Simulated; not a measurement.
# MgF2 (P4_2/mnm): Be_Mg, q = 0, part 2 of 2

How does the lattice of MgF2 (P4_2/mnm) respond to Be_Mg at charge 0, and which states lie at the filling edge? The model is a cell of 72 host atoms with 1 Mg taken out and 1 Be put in.

Plane-wave PAW DFT, PBEsol; relaxation and single points of a defect supercell.

So far: Starting point; Relaxation, PBEsol.

## 3. Single point on the relaxed structure

Level of this step: plane-wave PAW DFT, PBEsol; single point of a neutral defect supercell on the structure relaxed with PBEsol; PAW set soft_1.

Defect states can disperse in a cell of this size, so the energy is taken again at a 2×2×2 shifted mesh, on the relaxed structure. This run also reports how far each state near the gap is spread.

The sampling is now a 2×2×2 shifted mesh.

Contents of q0.point/input.yaml:

```yaml
crystal:
  checkpoint: "../q0.relax.run"
  host: checkpoint
basis:
  ecutwfc: 420
  xc_grid: 2
hamiltonian:
  xc: pbesol
  pseudopotentials: { kind: paw, paw: { folder: soft_1 }, xc_functional: pbe }
kpoints:
  mp_grid: { grid: [2, 2, 2], shift: [0.5, 0.5, 0.5] }
scf:
  occupations: { method: fermi_dirac, width: 0.01 }
  max_iter: 60
output:
  forces: true
  eigenvalues: true
  charged_corrections:
    epsilon: [2.03, 2.03, 2.06]
    static_epsilon: [5.73, 5.73, 4.84]
    defect_position: [0.5, 0.5, 0.666667]
  eigenstates: { localisation: true }
  populations: true
  band_densities: [{ bands: [v1, v1] }, { bands: [c1, c1] }]
  write_density: true
  write_potential: true
  volumetric_format: npy
  elf: true
checkpoint:
  read: "../q0.relax.run"
  write: "../q0.point.run"
  compress: false
  write_wavefunctions: false
  write_every: 100000
```

Started as:

```
$ dft run input.yaml --threads 4 --pin off --max-ram 7536MiB --backend cpu --events-out ev --progress --plain --runs-dir out
```

Numbers of over 12 decimals in the logs are rounded to 6 here.

What it wrote:

```text
[...]
crystal.checkpoint: the structure is that of <dir>, a `relax` run, at its step 5: its result, under pbesol at a charge of 0 e; 72 atoms read, 0 with a starting moment; crystal.structure_sha256 for this input is
[...]
Crystal: 72 atoms, lattice volume = 791.292 Å³
Basis set: ecut = 420 eV, 15483 PW (Γ), exchange–correlation on 128×128×128 points (8 copies of the dense FFT grid, shifted against one another)
Bands: 356, of which v1, the nominal top of the filled ones, is band 284 counted from 1 (283 counted from 0)
Symmetry: 1 space group operations
[...]
k-points: 4 of 8 (time reversal used)
[...]
Stability of the state it starts from, as read at its close in the unpolarized treatment: not read negative (Ritz values of 1 − χ₀K, real part plus size of imaginary part, from 1.1 to 1.2, by its mixing steps under no symmetry)
[...]
iter 1 solved again at ethr=3.33e-8 eV; its pass at ethr=3.10e-3 eV (dr2=1.89e-4 eV) is discarded
[...]
SCF iter   3: F=-82606.964732 eV  HF=-82606.964732 eV  |F-HF|=7.57e-9  |Δ(HF+E_count)|=   5.21e-7  Δρ=2.13e-6  dr2=1.66e-8  ethr=1.76e-11  ⟨swp⟩=11.0  Hψ=9377  notcnv=0
SCF 1 converged in 3 iterations: F = -82606.964732 eV  dr2 = 1.66e-8
[...]
SCF converged after 3 iterations
Free energy (F): -82606.964732 eV
[...]
Internal energy: -82606.964732 eV  (E = F + TS)
E sigma→0 (E₀):  -82606.964732 eV
Fermi energy:    5.825940 eV
[...]
--- Forces (eV/Å), atoms counted from 1 ---
  atom   1  Mg     0.00031902    -0.00181546     0.00061629
  atom   2  Mg     0.00075893     0.00197814     0.00000623
  [... 12 atoms left out ...]
  atom  15  F     -0.00364777    -0.00247832    -0.00092166
  [... 12 atoms left out ...]
  atom  28  F      0.00595007    -0.00787994     0.00052476
  [... 5 atoms left out ...]
  atom  34  F      0.00440589    -0.00524581    -0.00142955
  [... 13 atoms left out ...]
  atom  48  F     -0.00208761     0.00419955     0.00254610
  [... 2 atoms left out ...]
  atom  51  F     -0.00041477    -0.00225534    -0.00039393
  [... 2 atoms left out ...]
  atom  54  F     -0.00164861     0.00242611    -0.00190443
  [... 1 atom left out ...]
  atom  56  Mg    -0.00126454     0.00269689     0.00715234
  [... 5 atoms left out ...]
  atom  62  Mg    -0.00085845     0.00157313    -0.00844601
  [... 5 atoms left out ...]
  atom  68  Be     0.00722712     0.00522024     0.00109727
  [... 2 atoms left out ...]
  atom  71  F     -0.00242461    -0.00065993     0.00032783
  [... 1 atom left out ...]
  max |Σ_I F_I| component: 2.17e-5 eV/Å
--- Band table (eV) ---
[...]
[... further k-points left out ...]
--- Löwdin populations: 72 sites ---
  site symbol       q [e]
     0     Mg      8.3439
     1     Mg      8.3445
  [... 12 atoms left out ...]
    14      F      7.7529
  [... 12 atoms left out ...]
    27      F      7.7527
  [... 5 atoms left out ...]
    33      F      7.7527
  [... 13 atoms left out ...]
    47      F      7.7528
  [... 2 atoms left out ...]
    50      F      7.7769
  [... 2 atoms left out ...]
    53      F      7.7528
  [... 1 atom left out ...]
    55     Mg      8.3445
  [... 5 atoms left out ...]
    61     Mg      8.3445
  [... 5 atoms left out ...]
    67     Be      0.3906
  [... 2 atoms left out ...]
    70      F      7.7542
  [... 1 atom left out ...]
  spilling = 0.004534 (of n_electrons = 568.000000)
--- Band densities, each state counted as filled ---
  window                                       electrons  max residual (eV)  cut levels
  bands: [v1, v1]                               2.000000             1.1e-9           0
  bands: [c1, c1]                               2.000000             2.8e-4           0
```

Run time: 67 s. Hardware: 4 threads of Arm Neoverse V2, shared host; peak memory 4.8 GiB; 4.4 min of CPU time.

Under PBEsol at a 2×2×2 shifted mesh the largest force component on this structure is 0.01 eV/Å.

From eigenstates.tsv, first k-point; energies on the run's zero. The participation number counts the atoms that a state is spread over, of 72; bands count from 0.

```
spin  band  energy (eV)  occupation  participation  largest share on  share
both   278        1.781        2.00           15.4               F71   0.12
both   279        1.797        2.00           32.8               F15   0.07
both   280        1.815        2.00           26.6               F34   0.06
both   281        1.820        2.00           29.8               F15   0.10
both   282        1.935        2.00           29.5               F71   0.11
both   283        2.131        2.00           10.2               F71   0.23
both   284        9.521        0.00           70.4               F24   0.02
both   285       10.727        0.00           55.6               F27   0.03
both   286       10.749        0.00           54.1                F3   0.03
both   287       10.851        0.00           64.0               F57   0.03
both   288       11.746        0.00           63.7               F22   0.02
```

Under PBEsol at the first k-point of a 2×2×2 shifted mesh, the highest filled state is spread over 10 of 72 atoms, and the lowest empty one, 7.39 eV above it, is spread over 70 of 72 atoms.

Valence electrons by atom (Löwdin), nearest atoms first, with the excess over far atoms of the same element, which can also hold differences between inequivalent host sites (the log counts sites from 0):

```csv
atom,distance from the centre (Å),electrons,excess
Be68,0.03,0.391,-
F34,1.81,7.753,-0.023
F54,1.81,7.753,-0.023
F48,1.81,7.753,-0.023
F28,1.81,7.753,-0.023
F15,1.84,7.753,-0.023
F71,1.86,7.754,-0.022
Mg56,3.00,8.345,0.000
```

Smooth density of the highest filled band in the ab plane at fractional z = 0.667, through the centre, with atoms of Mg and F and Be within 0.45 Å of it.

Ten steps, logarithmic in the rise over the least value, from '_' (0.00 × 1e-1 Å⁻³) to '@' (8.74 × 1e-1 Å⁻³), each cell a mean:
```
____________________________________________________
________________....________________________________
______________..--::____________________..--..______
______________..::==--__________________..::--::____
__________________--::______________________::::____
____________________________..::::..________________
____..::..__________________::++**==________________
____::==::..______________..==##@@**--::____________
____..::==--________________--##@@@@##==..__________
________::..________________..::**@@##--..__________
________________________________--====::____________
__________________________________....______________
______________......________________________________
____________..--++++::____________________..________
____________..==##%%==::________________..--::______
____________..--++%%%%++..______________..------..__
________________..++**==..__________________::::____
__________________::::..____________________________
______..________________________....________________
______::::____________________..==--________________
______..::::__________________..::==--______________
________..________________________::::______________
____________________________________________________
____________________________________________________
```
Columns run along a (9.3 Å), rows up along b (9.3 Å). Atoms in or near the plane, at fractional coordinates: Mg at (0.00, 0.00), F at (0.36, 0.36), F at (0.16, 0.16), Mg at (0.00, 0.50), F at (0.35, 0.85), F at (0.15, 0.65), Mg at (0.50, 0.00), F at (0.85, 0.35), F at (0.65, 0.15), Be at (0.50, 0.50), F at (0.84, 0.85), F at (0.64, 0.64).

Smooth density of the lowest empty band in the ab plane at fractional z = 0.667, through the centre, with atoms of Mg and F and Be within 0.45 Å of it.

Ten steps, logarithmic in the rise over the least value, from '0' (0.04 × 1e-2 Å⁻³) to '9' (2.34 × 1e-2 Å⁻³), each cell a mean:
```
54565544344444455554444544
55655541010344555554200244
56555432785145555553178525
55555533897045555553399714
55555531563144555554167414
44333343111344443444311134
43034134444444302224544445
42489514444443138842555555
52489503444444149951455555
53145124444555426622455555
43332234445555541013455554
54454444445543554334455544
54555543224544554444434444
45555542132355554443212134
55555541786135544443068614
55555541897124444443189713
55555552364034444443057504
44433454322344433334310134
43135235554444302313444445
53389614555554327861455555
53389714555555338970455555
54235124555555404631455565
44432344555544332123455654
64555445555455445444555555
```
Columns run along a (9.3 Å), rows up along b (9.3 Å). Atoms in or near the plane, at fractional coordinates: Mg at (0.00, 0.00), F at (0.36, 0.36), F at (0.16, 0.16), Mg at (0.00, 0.50), F at (0.35, 0.85), F at (0.15, 0.65), Mg at (0.50, 0.00), F at (0.85, 0.35), F at (0.65, 0.15), Be at (0.50, 0.50), F at (0.84, 0.85), F at (0.64, 0.64).

Electrostatic potential energy in the ab plane at fractional z = 0.667, through the centre, with atoms of Mg and F and Be within 0.45 Å of it. With pseudopotentials it is smooth inside the atoms' cores, unlike the true potential.

Ten even steps from '0' (-45 eV) to '9' (11 eV), each cell a mean:
```
01689999998400168999999840
46899999878754689999988875
88999997214888899999732588
99999996102899999999610389
99999998436999999999732599
99999999889999999999988999
99965899999999997789999999
99611489999999962269999999
99511499999999940149999999
78755799999988863379999987
13789999999754688999999861
00689999998521479999999830
01689999998632489999999840
46899999856866799999987875
88999998312799999999832488
99999998202799999999710279
99999999646999999999842599
99999999999999999999988999
99965799999999997689999999
99720389999999972138999999
99620389999999961038999999
78865799999877884479999987
13799999998621379999999861
00689999998300068999999830
```
Columns run along a (9.3 Å; values clipped at the 3rd and 97th percentile), rows up along b (9.3 Å). Atoms in or near the plane, at fractional coordinates: Mg at (0.00, 0.00), F at (0.36, 0.36), F at (0.16, 0.16), Mg at (0.00, 0.50), F at (0.35, 0.85), F at (0.15, 0.65), Mg at (0.50, 0.00), F at (0.85, 0.35), F at (0.65, 0.15), Be at (0.50, 0.50), F at (0.84, 0.85), F at (0.64, 0.64).

## 4. Summary of results

```
charge                                                                 : 0
total moment                                                           : none, the run has no spin polarisation
energy gained in the first finished relaxation of this state as set up : 1.62 eV, from the randomly displaced start
largest displacement from the ideal sites                              : 0.20 Å
neighbours of Be68                                                     : F 1.81, F 1.81, F 1.81, F 1.81, F 1.81, F 1.89 Å
move of Be68 off its site                                              : 0.03 Å
highest filled state at the first k-point                              : spread over 10 of 72 atoms
lowest empty state at the first k-point                                : 7.39 eV above it, spread over 70 of 72 atoms
```

What this shows: At charge 0 the cell relaxes by 1.62 eV from its start (a figure that depends in part on that start) in its first finished relaxation; after the last one (PBEsol) atoms stand up to 0.20 Å from the ideal sites; at the first k-point the highest filled state is spread over 10 of 72 atoms and the lowest empty one lies 7.39 eV above it. place-levels (PBEsol) holds charge 0 at 0 μB, and puts (+1/0) at 0.00 eV (with band filling) and (0/−1) at 6.93 eV (with band filling) above the valence top, with a gap of 6.89 eV. The energy fell by 1.622 eV from the randomly displaced start; against the sites as typed, F34 ends farthest off, by 0.20 Å, once the mean shift is taken out. What this leaves open: PBEsol makes the gap too small and tends to spread out bound carriers.

[Logs are printed without paths, hosts, clocks, repeated set-up lines and the standing remarks that a program may print on its own settings, such as how far it seeks lower states.]

[Hosts, paths, dates, database ids (printed as entryN), source tags and the programs' standing remarks are cut or masked in the printed files.]

[A defect's name tells the site on which it was built; relaxed atoms can leave that site.]

[For some hosts the program warned that the k-mesh of the response run may be too coarse for force constants and the static dielectric constant; such warnings are not shown here.]
